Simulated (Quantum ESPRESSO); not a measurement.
# Ru (P6_3/mmc): phonons against volume, part 2 of 7

Wanted: mode Grüneisen parameters of Ru and a free-energy fit over volumes.

Measurements to reproduce:
- volume expansion coefficient 22 1e-6/K near room temperature (given in “Thermal equation of state of ruthenium characterized by resistively heated diamond anvil cell”, 2019, pmc:6783540)

Quantum ESPRESSO 7.5; DFT PBEsol, scalar-relativistic, plane waves, GBRV ultrasoft pseudopotentials.

So far. Step 2 (Probe on a coarse mesh): The start is under -6.4 GPa at this level and looks like a metal on this mesh.

**3. Relaxation**

The vibrations must be taken about the equilibrium of this functional, not about the starting cell, so the structure is relaxed.

File relax.in:

```
&CONTROL
  calculation   = 'vc-relax'
  prefix        = 'x'
  outdir        = './tmp'
  pseudo_dir    = './pseudo'
  tprnfor       = .true.
  tstress       = .true.
  forc_conv_thr = 2.0d-05
  etot_conv_thr = 1.0d-07
  nstep         = 40
/
&SYSTEM
  ibrav       = 0
  nat         = 2
  ntyp        = 1
  ecutwfc     = 40.0
  ecutrho     = 240.0
  occupations = 'smearing'
  smearing    = 'mv'
  degauss     = 0.02
/
&ELECTRONS
  conv_thr         = 1.0d-11
  mixing_beta      = 0.7
  electron_maxstep = 100
/
&IONS
/
&CELL
  press_conv_thr = 0.1
/
ATOMIC_SPECIES
 Ru    101.0700  Ru.upf
CELL_PARAMETERS angstrom
     2.705800000    0.000000000    0.000000000
    -1.352900000    2.343291538    0.000000000
     0.000000000    0.000000000    4.281900000
ATOMIC_POSITIONS crystal
 Ru     0.333333333   0.666666667   0.250000000
 Ru     0.666666667   0.333333333   0.750000000
K_POINTS automatic
 15 15 8 0 0 0
```

Started as:

```sh
$ OMP_NUM_THREADS=1 mpirun -n 8 pw.x -nk 8 -in relax.in > relax.out
```

Log:

```text
[banner, memory and clock lines left out]
Program PWSCF v.7.5

     Message from routine setup:
     using ibrav=0 with symmetry is DISCOURAGED, use correct ibrav instead

     G-vector sticks info

     bravais-lattice index     =            0
     lattice parameter (alat)  =       5.1132  a.u.
     unit-cell volume          =     183.2125 (a.u.)^3
     number of atoms/cell      =            2
     number of atomic types    =            1
     number of electrons       =        32.00
     number of Kohn-Sham states=           20
     kinetic-energy cutoff     =      40.0000  Ry
     charge density cutoff     =     240.0000  Ry
     scf convergence threshold =      1.0E-11
     mixing beta               =       0.7000
     number of iterations used =            8  plain     mixing
     energy convergence thresh.=      1.0E-07
     force convergence thresh. =      2.0E-05
     press convergence thresh. =      1.0E-01
     Exchange-correlation= SLA  PW   PSX  PSC
                           (   1   4  10   8   0   0   0)
     nstep                     =           40

     celldm(1)=   5.113221  celldm(2)=   0.000000  celldm(3)=   0.000000
     celldm(4)=   0.000000  celldm(5)=   0.000000  celldm(6)=   0.000000

     crystal axes: (cart. coord. in units of alat)
               a(1) = (   1.000000   0.000000   0.000000 )
               a(2) = (  -0.500000   0.866025   0.000000 )
               a(3) = (   0.000000   0.000000   1.582489 )

     reciprocal axes: (cart. coord. in units 2 pi/alat)
               b(1) = (  1.000000  0.577350 -0.000000 )
               b(2) = (  0.000000  1.154701  0.000000 )
               b(3) = (  0.000000 -0.000000  0.631916 )

     PseudoPot. # 1 for Ru read from file:
     ./pseudo/Ru.upf
     Pseudo is Ultrasoft + core correction, Zval = 16.0
     Using radial grid of  967 points,  6 beta functions with:
                l(1) =   0
                l(2) =   0
                l(3) =   1
                l(4) =   1
                l(5) =   2
                l(6) =   2
     Q(r) pseudized with  8 coefficients,  rinner =    1.300   1.300   1.300
                                                       1.300   1.300

     atomic species   valence    mass     pseudopotential
     Ru               16.00   101.07000     Ru( 1.00)

     24 Sym. Ops., with inversion, found (12 have fractional translation)

   Cartesian axes

     site n.     atom                  positions (alat units)
         1        Ru     tau(   1) = (  -0.0000000   0.5773503   0.3956224  )
         2        Ru     tau(   2) = (   0.5000000   0.2886751   1.1868671  )

     number of k points=   135  Marzari-Vanderbilt smearing, width (Ry)=  0.0200

     Number of k-points >= 100: set verbosity='high' to print them.

     Dense  grid:    11511 G-vectors     FFT dimensions: (  25,  25,  40)

     Smooth grid:     6279 G-vectors     FFT dimensions: (  24,  24,  36)

     Initial potential from superposition of free atoms

     starting charge      30.0000, renormalised to      32.0000

     negative rho (up, down):  1.539E-01 0.000E+00
     Starting wfcs are   26 randomized atomic wfcs

     per-process dynamical memory:    18.8 Mb

     Self-consistent Calculation

     iteration #  1     ecut=    40.00 Ry     beta= 0.70
     Davidson diagonalization with overlap
     ethr =  1.00E-02,  avg # of iterations =  2.0

     negative rho (up, down):  1.511E-01 0.000E+00

     total energy              =    -387.60797018 Ry
     estimated scf accuracy    <       2.45494210 Ry

     iteration #  2     ecut=    40.00 Ry     beta= 0.70
     Davidson diagonalization with overlap
     ethr =  7.67E-03,  avg # of iterations =  2.0

     negative rho (up, down):  1.524E-01 0.000E+00

     total energy              =    -388.33176346 Ry
     estimated scf accuracy    <       0.74491973 Ry

     iteration #  3     ecut=    40.00 Ry     beta= 0.70
     Davidson diagonalization with overlap
     ethr =  2.33E-03,  avg # of iterations =  2.0

     negative rho (up, down):  1.513E-01 0.000E+00

     total energy              =    -388.49280683 Ry
     estimated scf accuracy    <       0.00078789 Ry

     iteration #  4     ecut=    40.00 Ry     beta= 0.70
     Davidson diagonalization with overlap
     ethr =  2.46E-06,  avg # of iterations =  3.3

     negative rho (up, down):  1.514E-01 0.000E+00

     total energy              =    -388.49314227 Ry
     estimated scf accuracy    <       0.00001662 Ry

     iteration #  5     ecut=    40.00 Ry     beta= 0.70
     Davidson diagonalization with overlap
     ethr =  5.19E-08,  avg # of iterations =  3.3

     negative rho (up, down):  1.514E-01 0.000E+00

     total energy              =    -388.49314501 Ry
     estimated scf accuracy    <       0.00000216 Ry

     iteration #  6     ecut=    40.00 Ry     beta= 0.70
     Davidson diagonalization with overlap
     ethr =  6.74E-09,  avg # of iterations =  2.1

     negative rho (up, down):  1.514E-01 0.000E+00

     total energy              =    -388.49314577 Ry
     estimated scf accuracy    <       0.00000042 Ry

     iteration #  7     ecut=    40.00 Ry     beta= 0.70
     Davidson diagonalization with overlap
     ethr =  1.32E-09,  avg # of iterations =  2.0

     negative rho (up, down):  1.514E-01 0.000E+00

     total energy              =    -388.49314579 Ry
     estimated scf accuracy    <       0.00000004 Ry

     iteration #  8     ecut=    40.00 Ry     beta= 0.70
     Davidson diagonalization with overlap
     ethr =  1.14E-10,  avg # of iterations =  2.0

     negative rho (up, down):  1.514E-01 0.000E+00

     total energy              =    -388.49314580 Ry
     estimated scf accuracy    <          1.3E-10 Ry

     iteration #  9     ecut=    40.00 Ry     beta= 0.70
     Davidson diagonalization with overlap
     ethr =  4.18E-13,  avg # of iterations =  4.0

     negative rho (up, down):  1.514E-01 0.000E+00

     total energy              =    -388.49314580 Ry
     estimated scf accuracy    <          7.8E-11 Ry

     iteration # 10     ecut=    40.00 Ry     beta= 0.70
     Davidson diagonalization with overlap
     ethr =  2.45E-13,  avg # of iterations =  1.0

     negative rho (up, down):  1.514E-01 0.000E+00

     total energy              =    -388.49314580 Ry
     estimated scf accuracy    <          2.7E-11 Ry

     iteration # 11     ecut=    40.00 Ry     beta= 0.70
     Davidson diagonalization with overlap
     ethr =  1.00E-13,  avg # of iterations =  2.0

     negative rho (up, down):  1.514E-01 0.000E+00

     End of self-consistent calculation

[...]
-0.00000000  -0.00000000   0.00000025           -0.00       -0.00        0.04

     Energy error            =      1.3E-09 Ry
     Gradient error          =      0.0E+00 Ry/Bohr
     Cell gradient error     =      5.3E-02 kbar

     bfgs converged in   5 scf cycles and   4 bfgs steps
     (criteria: energy <  1.0E-07 Ry, force <  2.0E-05 Ry/Bohr, cell <  1.0E-01 kbar)

     End of BFGS Geometry Optimization

     Final enthalpy           =    -388.4940423938 Ry

     File ./tmp/x.bfgs deleted, as requested
Begin final coordinates
     new unit-cell volume =    179.47360 a.u.^3 (    26.59524 Ang^3 )
     density =     12.62111 g/cm^3

CELL_PARAMETERS (angstrom)
   2.688807084   0.000000000  -0.000000000
  -1.344403542   2.328575241  -0.000000000
  -0.000000000  -0.000000000   4.247702117

ATOMIC_POSITIONS (crystal)
Ru               0.3333333330        0.6666666670        0.2500000000
Ru               0.6666666670        0.3333333330        0.7500000000
End final coordinates

     Writing config-only to output data dir ./tmp/x.save/ :
     XML data file

     Final scf calculation at the relaxed structure.
     The G-vectors are recalculated for the final unit cell
     Results may differ from those at the preceding step.

     G-vector sticks info

     bravais-lattice index     =            0
     lattice parameter (alat)  =       5.1132  a.u.
     unit-cell volume          =     179.4736 (a.u.)^3
     number of atoms/cell      =            2
     number of atomic types    =            1
     number of electrons       =        32.00
     number of Kohn-Sham states=           20
     kinetic-energy cutoff     =      40.0000  Ry
     charge density cutoff     =     240.0000  Ry
     scf convergence threshold =      1.0E-13
     mixing beta               =       0.7000
     number of iterations used =            8  plain     mixing
     press convergence thresh. =      1.0E-01
     Exchange-correlation= SLA  PW   PSX  PSC
                           (   1   4  10   8   0   0   0)

     celldm(1)=   5.113221  celldm(2)=   0.000000  celldm(3)=   0.000000
     celldm(4)=   0.000000  celldm(5)=   0.000000  celldm(6)=   0.000000

     crystal axes: (cart. coord. in units of alat)
               a(1) = (   0.993720   0.000000  -0.000000 )
               a(2) = (  -0.496860   0.860587  -0.000000 )
               a(3) = (  -0.000000  -0.000000   1.569851 )

     reciprocal axes: (cart. coord. in units 2 pi/alat)
               b(1) = (  1.006320  0.580999  0.000000 )
               b(2) = ( -0.000000  1.161998  0.000000 )
               b(3) = (  0.000000  0.000000  0.637003 )

     PseudoPot. # 1 for Ru read from file:
     ./pseudo/Ru.upf
     Pseudo is Ultrasoft + core correction, Zval = 16.0
     Using radial grid of  967 points,  6 beta functions with:
                l(1) =   0
                l(2) =   0
                l(3) =   1
                l(4) =   1
                l(5) =   2
                l(6) =   2
     Q(r) pseudized with  8 coefficients,  rinner =    1.300   1.300   1.300
                                                       1.300   1.300

     atomic species   valence    mass     pseudopotential
     Ru               16.00   101.07000     Ru( 1.00)

     24 Sym. Ops., with inversion, found (12 have fractional translation)

   Cartesian axes

     site n.     atom                  positions (alat units)
         1        Ru     tau(   1) = (  -0.0000000   0.5737244   0.3924627  )
         2        Ru     tau(   2) = (   0.4968599   0.2868622   1.1773881  )

     number of k points=   135  Marzari-Vanderbilt smearing, width (Ry)=  0.0200

     Number of k-points >= 100: set verbosity='high' to print them.

     Dense  grid:    11307 G-vectors     FFT dimensions: (  25,  25,  40)

     Smooth grid:     6099 G-vectors     FFT dimensions: (  24,  24,  36)

     Initial potential from superposition of free atoms

     starting charge      30.0000, renormalised to      32.0000

[...]
Starting wfcs are   26 randomized atomic wfcs

     per-process dynamical memory:    25.4 Mb

     Self-consistent Calculation

[...]
total energy              =    -388.49401297 Ry
[...]
iteration #  6     ecut=    40.00 Ry     beta= 0.70
     Davidson diagonalization with overlap
     ethr =  9.56E-09,  avg # of iterations =  2.8

[...]
total energy              =    -388.49401430 Ry
     estimated scf accuracy    <       0.00000093 Ry

     iteration #  7     ecut=    40.00 Ry     beta= 0.70
     Davidson diagonalization with overlap
     ethr =  2.91E-09,  avg # of iterations =  2.0

[...]
total energy              =    -388.49401437 Ry
     estimated scf accuracy    <       0.00000007 Ry

     iteration #  8     ecut=    40.00 Ry     beta= 0.70
     Davidson diagonalization with overlap
     ethr =  2.07E-10,  avg # of iterations =  2.1

     negative rho (up, down):  1.515E-01 0.000E+00

     total energy              =    -388.49401438 Ry
     estimated scf accuracy    <          1.8E-10 Ry

     iteration #  9     ecut=    40.00 Ry     beta= 0.70
     Davidson diagonalization with overlap
     ethr =  5.69E-13,  avg # of iterations =  4.9

     negative rho (up, down):  1.515E-01 0.000E+00

     total energy              =    -388.49401438 Ry
     estimated scf accuracy    <          1.3E-09 Ry

     iteration # 10     ecut=    40.00 Ry     beta= 0.70
     Davidson diagonalization with overlap
     ethr =  5.69E-13,  avg # of iterations =  1.5

     negative rho (up, down):  1.515E-01 0.000E+00

     total energy              =    -388.49401438 Ry
     estimated scf accuracy    <          7.8E-10 Ry

     iteration # 11     ecut=    40.00 Ry     beta= 0.70
     Davidson diagonalization with overlap
     ethr =  5.69E-13,  avg # of iterations =  2.0

     negative rho (up, down):  1.515E-01 0.000E+00

     total energy              =    -388.49401438 Ry
     estimated scf accuracy    <          9.5E-12 Ry

     iteration # 12     ecut=    40.00 Ry     beta= 0.70
     Davidson diagonalization with overlap
     ethr =  1.00E-13,  avg # of iterations =  2.0

     negative rho (up, down):  1.515E-01 0.000E+00

     total energy              =    -388.49401438 Ry
     estimated scf accuracy    <          1.7E-13 Ry

     iteration # 13     ecut=    40.00 Ry     beta= 0.70
     Davidson diagonalization with overlap
     ethr =  1.00E-13,  avg # of iterations =  1.0

     negative rho (up, down):  1.515E-01 0.000E+00

     End of self-consistent calculation

     Number of k-points >= 100: set verbosity='high' to print the bands.

     the Fermi energy is    24.2285 ev

!    total energy              =    -388.49401438 Ry
     estimated scf accuracy    <          1.7E-14 Ry
     smearing contrib. (-TS)   =       0.00012033 Ry
     internal energy E=F+TS    =    -388.49413471 Ry

     The total energy is F=E-TS. E is the sum of the following terms:
     one-electron contribution =     -61.86256571 Ry
     hartree contribution      =      55.19767935 Ry
     xc contribution           =     -51.58797824 Ry
     ewald contribution        =    -330.24127011 Ry

     convergence has been achieved in  13 iterations

     negative rho (up, down):  1.515E-01 0.000E+00

     Forces acting on atoms (cartesian axes, Ry/au):

     atom    1 type  1   force =     0.00000000    0.00000000    0.00000000
     atom    2 type  1   force =     0.00000000    0.00000000    0.00000000

     Total force =     0.000000     Total SCF correction =     0.000000

     Computing stress (Cartesian axis) and pressure

     negative rho (up, down):  1.515E-01 0.000E+00
          total   stress  (Ry/bohr**3)                   (kbar)     P=        0.15
   0.00000100   0.00000000   0.00000000            0.15        0.00        0.00
   0.00000000   0.00000100   0.00000000            0.00        0.15        0.00
   0.00000000   0.00000000   0.00000104            0.00        0.00        0.15

     XML data file, charge density, pseudopotentials, collected wavefunctions
```

The job ended after 24 s (8 MPI ranks of Intel Xeon 6975P-C (Granite Rapids), shared host).

Step by step:

| step | energy less that of the first step (eV) | largest force (eV/Å) | volume (Å³) |
| --- | --- | --- | --- |
| 1 | 0.0000 | 0.0000 | 27.15 |
| 2 | -0.0060 | 0.0000 | 26.21 |
| 3 | -0.0122 | 0.0000 | 26.61 |
| 4 | -0.0122 | 0.0000 | 26.60 |
| 5 | -0.0122 | 0.0000 | 26.60 |
| 6 | -0.0118 | 0.0000 | 26.60 |

| conventional cell, symmetrised | before | after | change |
| --- | --- | --- | --- |
| a (Å) | 2.706 | 2.689 | -0.6 % |
| b (Å) | 2.706 | 2.689 | -0.6 % |
| c (Å) | 4.282 | 4.248 | -0.8 % |
| volume (Å³/atom) | 13.57 | 13.30 | -2.0 % |

The relaxed structure:

```cif
data_structure
_symmetry_space_group_name_H-M 'P 1'
_symmetry_Int_Tables_number 1
_cell_length_a 2.6888
_cell_length_b 2.6888
_cell_length_c 4.2477
_cell_angle_alpha 90.000
_cell_angle_beta 90.000
_cell_angle_gamma 120.000
_cell_volume 26.60
loop_
_atom_site_label
_atom_site_type_symbol
_atom_site_fract_x
_atom_site_fract_y
_atom_site_fract_z
_atom_site_occupancy
Ru1 Ru 0.33333 0.66667 0.25000 1
Ru2 Ru 0.66667 0.33333 0.75000 1
```

This step gave:

- volume per atom: 13.30 Å³
- pressure: 0.015 GPa

After the last step pw.x solved the final cell once more on a basis chosen for it, which moves the energy without moving the atoms.

(Part 2 of 7 ends here.)

[Logs are printed without paths, hosts, clocks, repeated set-up lines and the standing remarks that a program may print on its own settings, such as how far it seeks lower states.]

[Hosts, paths, dates, database ids (printed as entryN), source tags and the programs' standing remarks are cut or masked in the printed files.]

[A step with changed settings may run another functional than the one named; its input shows which.]

[Pressures of single members of a volume series are the stress at the run's cutoff; with an incomplete basis they can lie off −dE/dV of the same runs, and they are not shown converged.]
